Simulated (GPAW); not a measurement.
# MgO (Periclase): convergence and level of theory in optics

Aim: to see which settings the spectrum of MgO (Periclase) depends on, and what each costs. The cell comes from an older database entry, whose edges can differ from later determinations, mostly by under a per cent.

Calculated with GPAW 26.7.0; DFT, PBE, plane-wave PAW (GPAW data sets), scalar-relativistic, RPA, optical limit.

The database entry behind the starting cell differs from later determinations by our own check (about 0.1 % long), so it need not match the best structure at ambient conditions.

## Step 1: Starting point

Symmetry: Fm-3m, No. 225, cubic system. The conventional cell has a = 4.217 Å, b = 4.217 Å, c = 4.217 Å, α = 90.00°, β = 90.00°, γ = 90.00°. Mg has 6 O at 2.11 Å nearest. O has 6 Mg at 2.11 Å nearest. Farther neighbours and most contacts between anions are not listed.

## Step 2: Ground state

First the ground state: is it a metal or has it a gap?

This step: DFT, PBE, plane-wave PAW (GPAW data sets), scalar-relativistic, ground state (GPAW 26.7.0).

Input file gs.py:

```python
from ase import Atoms
from ase.dft.bandgap import bandgap
from gpaw import GPAW, PW, FermiDirac

atoms = Atoms(['Mg', 'O'],
              cell=[[0.000000000000, 2.108500000000, 2.108500000000],
                    [2.108500000000, 0.000000000000, 2.108500000000],
                    [2.108500000000, 2.108500000000, 0.000000000000]],
              scaled_positions=[[0.000000000000, 0.000000000000, 0.000000000000],
                                [0.500000000000, 0.500000000000, 0.500000000000]],
              pbc=[True, True, True])
atoms.calc = GPAW(mode=PW(500), xc='PBE', kpts={'size': (9, 9, 9), 'gamma': True},
                  occupations=FermiDirac(0.05), maxiter=150, txt='gs.txt')
print('energy (eV)', atoms.get_potential_energy())
print('Fermi level (eV)', atoms.calc.get_fermi_level())
print('valence electrons', atoms.calc.get_number_of_electrons())
print('gap (eV)', bandgap(atoms.calc, output=None)[0])
print('direct gap (eV)', bandgap(atoms.calc, direct=True, output=None)[0])
atoms.calc.write('gs.gpw')
```

On the command line:

```console
$ OMP_NUM_THREADS=1 python gs.py
```

Numbers of over 12 decimals in the logs are rounded to 6 here.

The program printed:

```text
__  _  _
 | _ |_)|_||  |
 |__||  | ||/\| - 26.7.0

Versions:
  Python: 3.12.14
  ASE:    3.29.0
  Numpy:  2.5.5
  Scipy:  1.18.1
  Libxc:  7.0.0

Input parameters:
  mode=PW(ecut=500.0),
  kpts=MonkhorstPack(size=(9, 9, 9), gamma=True),
  maxiter=150,
  occupations=Occupations(name='fermi-dirac', width=0.05, fixmagmom=False),
  xc=XC(name='PBE')

Diagonalizing LCAO Hamiltonian
Converting LCAO to pw mode

[...]
|          1 |       -34.291 |     2.000 |
|          2 |       -34.291 |     2.000 |
[...]
|         10 |        28.565 |     0.000 |
|         11 |        29.146 |     0.000 |

Gap: 4.742 eV
Transition (v -> c):
  (s=0, k=0, n=7, [0.00, 0.00, 0.00]) -> (s=0, k=0, n=8, [0.00, 0.00, 0.00])
No difference between direct/indirect transitions

--- standard output ---
energy (eV) -11.783487
Fermi level (eV) 5.770402
valence electrons 16.0
gap (eV) 4.742006
direct gap (eV) 4.742006
[key lines of the parts left out:]
Converged in 8 steps
Free energy:     -11.783487
dipole moment: (-6.047430, -6.047430, -6.047430)  # |e|*Ang
```

Run time: 4 s. Hardware: 1 thread of Arm Neoverse V2, shared host; peak memory 0.13 GiB.

This step gave:

| Quantity | Value |
| --- | --- |
| energy | -11.78 eV |
| Fermi energy | 5.770 eV |
| gap on the k-mesh | 4.742 eV |
| direct gap on the mesh | 4.742 eV |
| electrons | 16 |

There is a gap, 4.74 eV on this mesh (points off the mesh can give less), so no carriers' term is needed.

## Step 3: Bands for the response

At the fixed density, many empty bands are solved on the mesh of the response, since the spectrum sums over them.

This step: DFT, PBE, plane-wave PAW (GPAW data sets), scalar-relativistic, bands at fixed density (GPAW 26.7.0).

Input file nscf.py:

```python
from ase.dft.bandgap import bandgap
from gpaw import GPAW, FermiDirac

calc = GPAW('gs.gpw').fixed_density(kpts={'size': (14, 14, 14), 'gamma': True}, nbands=27, convergence={'bands': 21},
                                    occupations=FermiDirac(0.001), txt='nscf.txt')
print('gap (eV)', bandgap(calc, output=None)[0])
print('direct gap (eV)', bandgap(calc, direct=True, output=None)[0])
print('top band over the Fermi level (eV)', min(calc.get_eigenvalues(kpt=k)[20] for k in range(len(calc.get_ibz_k_points()))) - calc.get_fermi_level())
calc.write('full.gpw', mode='all')
```

On the command line:

```console
$ OMP_NUM_THREADS=1 python nscf.py
```

The program printed:

```text
Diagonalizing LCAO Hamiltonian
Converting LCAO to pw mode
convergence criteria:
- Maximum integral of absolute [eigenst]ate change: 4e-08 eV^2 / valence electron
maximum number of iterations: 150

SCF iterations
|iter     |      energy | eigst |  dens |
|iter:   1||             | +2.93 |       |
|iter:   2||             | +1.06 |       |
|iter:   3||             | -0.52 |       |
|iter:   4||             | -2.77 |       |
|iter:   5||             | -4.19 |       |
|iter:   6||             | -6.55 |       |
|iter:   7||             | -7.62c|       |
SCF steps: 7
  __  _  _
 | _ |_)|_||  |
 |__||  | ||/\| - 26.7.0

Versions:
  Python: 3.12.14
  ASE:    3.29.0
  Numpy:  2.5.5
  Scipy:  1.18.1
  Libxc:  7.0.0

Input parameters:
  mode=PW(ecut=500.0),
  convergence={'bands': 21},
  gpts=array([16, 16, 16]),
  kpts=MonkhorstPack(size=(14, 14, 14), gamma=True),
  maxiter=150,
  nbands=27,
  occupations=Occupations(name='fermi-dirac', width=0.001, fixmagmom=False),
  parallel={},
  xc=XC(name='PBE')

--- standard output ---
gap (eV) 4.742006
direct gap (eV) 4.742006
top band over the Fermi level (eV) 35.058690
```

Elapsed: 15 s, on 1 thread; peak memory 0.16 GiB.

## Step 4: Dielectric function, RPA

Local fields let the induced charge screen the field inside the cell, which as a rule lowers ε, most along directions where the density is uneven.

This step: DFT, PBE, plane-wave PAW (GPAW data sets), scalar-relativistic, RPA, optical limit (GPAW 26.7.0).

Input file df.py:

```python
from gpaw.response.df import DielectricFunction

df = DielectricFunction('full.gpw', frequencies={'type': 'nonlinear', 'domega0': 0.03, 'omega2': 8},
                        ecut=60,
                        eta=0.2,
                        nbands=21,
                        txt='df.txt')
for direction in ['x']:
    df.get_dielectric_function(xc='RPA', direction=direction, filename=f'df_{direction}.csv')
```

On the command line:

```console
$ OMP_NUM_THREADS=1 python df.py
```

The program printed:

```text
Using integrator: PointIntegrator
NonLinearFrequencyDescriptor(from 0.000 to 116.147 eV, 553 points)
Nonperiodic BCs:  [False False False]
Using integrator: PointIntegrator
NonLinearFrequencyDescriptor(from 0.000 to 116.147 eV, 553 points)
Nonperiodic BCs:  [False False False]

Calculating chi0 body with:
    Ground state adapter containing:
    Number of spins: 1
    Number of kpoints: 2744
    Number of irreducible kpoints: 104
    Number of completely occupied states: 8
    Number of partially occupied states: 8

    Linear response parametrization:
    q_c: [0.0, 0.0, 0.0]
[...]
Calculating chi0 optical extensions with:
    Ground state adapter containing:
    Number of spins: 1
    Number of kpoints: 2744
    Number of irreducible kpoints: 104
    Number of completely occupied states: 8
    Number of partially occupied states: 8

    Linear response parametrization:
    Number of frequency points: 553
    Planewave cutoff: 60.0
    Number of bands: 21
    Number of planewaves: 15
    Broadening (eta): 0.2
Integrating chi0 head and wings.

Symmetries of q_c:
    Direct symmetries (Uq -> q): 48
    Indirect symmetries (TUq -> q): 0
In total 48 allowed symmetries.

104 groups of equivalent kpoints. 96.209913% reduction.

Integral kind: spectral function wings
```

Wall time 4 s (1 thread); peak memory 0.2 GiB.

Numbers from this step:

| Property | Result |
| --- | --- |
| electronic dielectric constant ε∞, mean over x, y and z (by symmetry where fewer were run) | 3.039 |
| main peak of Im epsilon, first axis | 11.04 eV |

The Im ε, E ∥ x has structure finer than the step of the table below, so its rows give means over 0.5 eV, whole bins alone (the curve runs from 0 to 21.9 eV). Peaks (eV: height): 8.89: 3.32, 11.03: 4.32, 18.16: 2.50.

Values under the direct gap are tails of Lorentzian lines. Im ε, E ∥ x against photon energy; means over each step:

```
photon energy (eV)  Im ε, E ∥ x
               0.5      0.00410
               1.0      0.00841
               1.5       0.0132
               2.0       0.0188
               2.5       0.0258
               3.0       0.0352
               3.5       0.0497
               4.0       0.0772
               4.5        0.171
               5.0        0.510
               5.5        0.761
               6.0         1.00
               6.5         1.12
               7.0         1.34
               7.5         1.55
               8.0         1.96
               8.5         2.75
               9.0         3.11
               9.5         2.86
              10.0         2.80
              10.5         2.86
              11.0         4.07
              11.5         3.34
              12.0         2.70
              12.5         2.36
              13.0         2.12
              13.5         1.77
              14.0         1.88
              14.5         1.92
              15.0         2.31
              15.5         2.46
              16.0         2.26
              16.5         2.23
              17.0         2.13
              17.5         2.05
              18.0         2.34
              18.5         1.96
              19.0         1.36
              19.5         1.04
              20.0        0.766
              20.5        0.837
              21.0        0.941
              21.5        0.830
```

## Step 5: ALDA kernel

The adiabatic LDA kernel adds short-range exchange and correlation to the response; in crystals it binds no excitons.

This step: DFT, PBE, plane-wave PAW (GPAW data sets), scalar-relativistic, linear-response TDDFT with the ALDA kernel, optical limit (GPAW 26.7.0).

df.py: that of step 4 with these lines changed.

```diff
@@ -8,2 +8,2 @@
 for direction in ['x']:
-    df.get_dielectric_function(xc='RPA', direction=direction, filename=f'df_{direction}.csv')
+    df.get_dielectric_function(xc='ALDA', direction=direction, filename=f'df_{direction}.csv')
```

On the command line:

```console
$ OMP_NUM_THREADS=1 python df.py
```

The program printed:

```text
Using integrator: PointIntegrator
NonLinearFrequencyDescriptor(from 0.000 to 116.147 eV, 553 points)
Nonperiodic BCs:  [False False False]
Using integrator: PointIntegrator
NonLinearFrequencyDescriptor(from 0.000 to 116.147 eV, 553 points)
Nonperiodic BCs:  [False False False]

Calculating chi0 body with:
    Ground state adapter containing:
    Number of spins: 1
    Number of kpoints: 2744
    Number of irreducible kpoints: 104
    Number of completely occupied states: 8
    Number of partially occupied states: 8

    Linear response parametrization:
    q_c: [0.0, 0.0, 0.0]
[...]
Calculating chi0 optical extensions with:
    Ground state adapter containing:
    Number of spins: 1
    Number of kpoints: 2744
    Number of irreducible kpoints: 104
    Number of completely occupied states: 8
    Number of partially occupied states: 8

    Linear response parametrization:
    Number of frequency points: 553
    Planewave cutoff: 60.0
    Number of bands: 21
    Number of planewaves: 15
    Broadening (eta): 0.2
Integrating chi0 head and wings.

Symmetries of q_c:
    Direct symmetries (Uq -> q): 48
    Indirect symmetries (TUq -> q): 0
In total 48 allowed symmetries.

104 groups of equivalent kpoints. 96.209913% reduction.

Integral kind: spectral function wings
```

It took 4.2 s on 1 thread; peak memory 0.29 GiB.

Numbers from this step:

| Quantity | Value |
| --- | --- |
| electronic dielectric constant ε∞, mean over x, y and z (by symmetry where fewer were run) | 3.086 |

The Im ε has structure finer than the step of the table below, so its rows give means over 1 eV, whole bins alone (the curve runs from 0 to 21.9 eV). Peaks (eV: height): base run 8.9: 3.32, 11.0: 4.32, 18.2: 2.50; ALDA kernel 8.9: 3.33, 11.0: 4.62, 15.4: 2.75.

The runs together. Im ε against photon energy; means over each step:

```
photon energy (eV)  base run  ALDA kernel
                 1   0.00847      0.00856
                 2    0.0190       0.0191
                 3    0.0358       0.0360
                 4    0.0836       0.0834
                 5     0.482        0.476
                 6     0.947        0.933
                 7      1.35         1.33
                 8      2.07         2.05
                 9      3.01         3.02
                10      2.78         2.85
                11      3.68         3.92
                12      2.74         2.95
                13      2.07         2.22
                14      1.85         1.99
                15      2.26         2.48
                16      2.30         2.47
                17      2.15         2.25
                18      2.21         2.23
                19      1.40         1.31
                20     0.828        0.797
                21     0.902        0.862
```

ε∞ goes from 3.04 to 3.09 and the main peak stays at 11.0 eV, at about the same cost with the bands' step included (this step alone took 4.2 s, against 4 s).

## Step 6: Results

```yaml
electronic_dielectric_constant_eps_infinity_mean_over_x_y_and_z_by_symmetry_where_fewer_were_run_rpa: 3.04
main_peak_of_im_epsilon_first_axis: 11.0 eV
```

In words: ε∞ moves in “ALDA kernel” (+2 %). On the mesh the gap is 4.74 eV and the least direct gap 4.74 eV. In the base spectrum excitons and phonon-assisted transitions are missing; PBE gaps are as a rule too small, which pulls the onset down and ε∞ up. The sum runs over mesh points, so small or evenly spaced maxima can still be ripples of the mesh. In this version of GPAW the matrix elements of the optical limit are incomplete, which can lower ε − 1 by up to a tenth where first-row anions or d states rule, and shift it by more in d metals.

[Machine, clock and banner lines and Python warnings are left out of the logs.]

[Logs are printed without paths, hosts, clocks, repeated set-up lines and the standing remarks that a program may print on its own settings, such as how far it seeks lower states.]

[Hosts, paths, dates, database ids (printed as entryN), source tags and the programs' standing remarks are cut or masked in the printed files.]
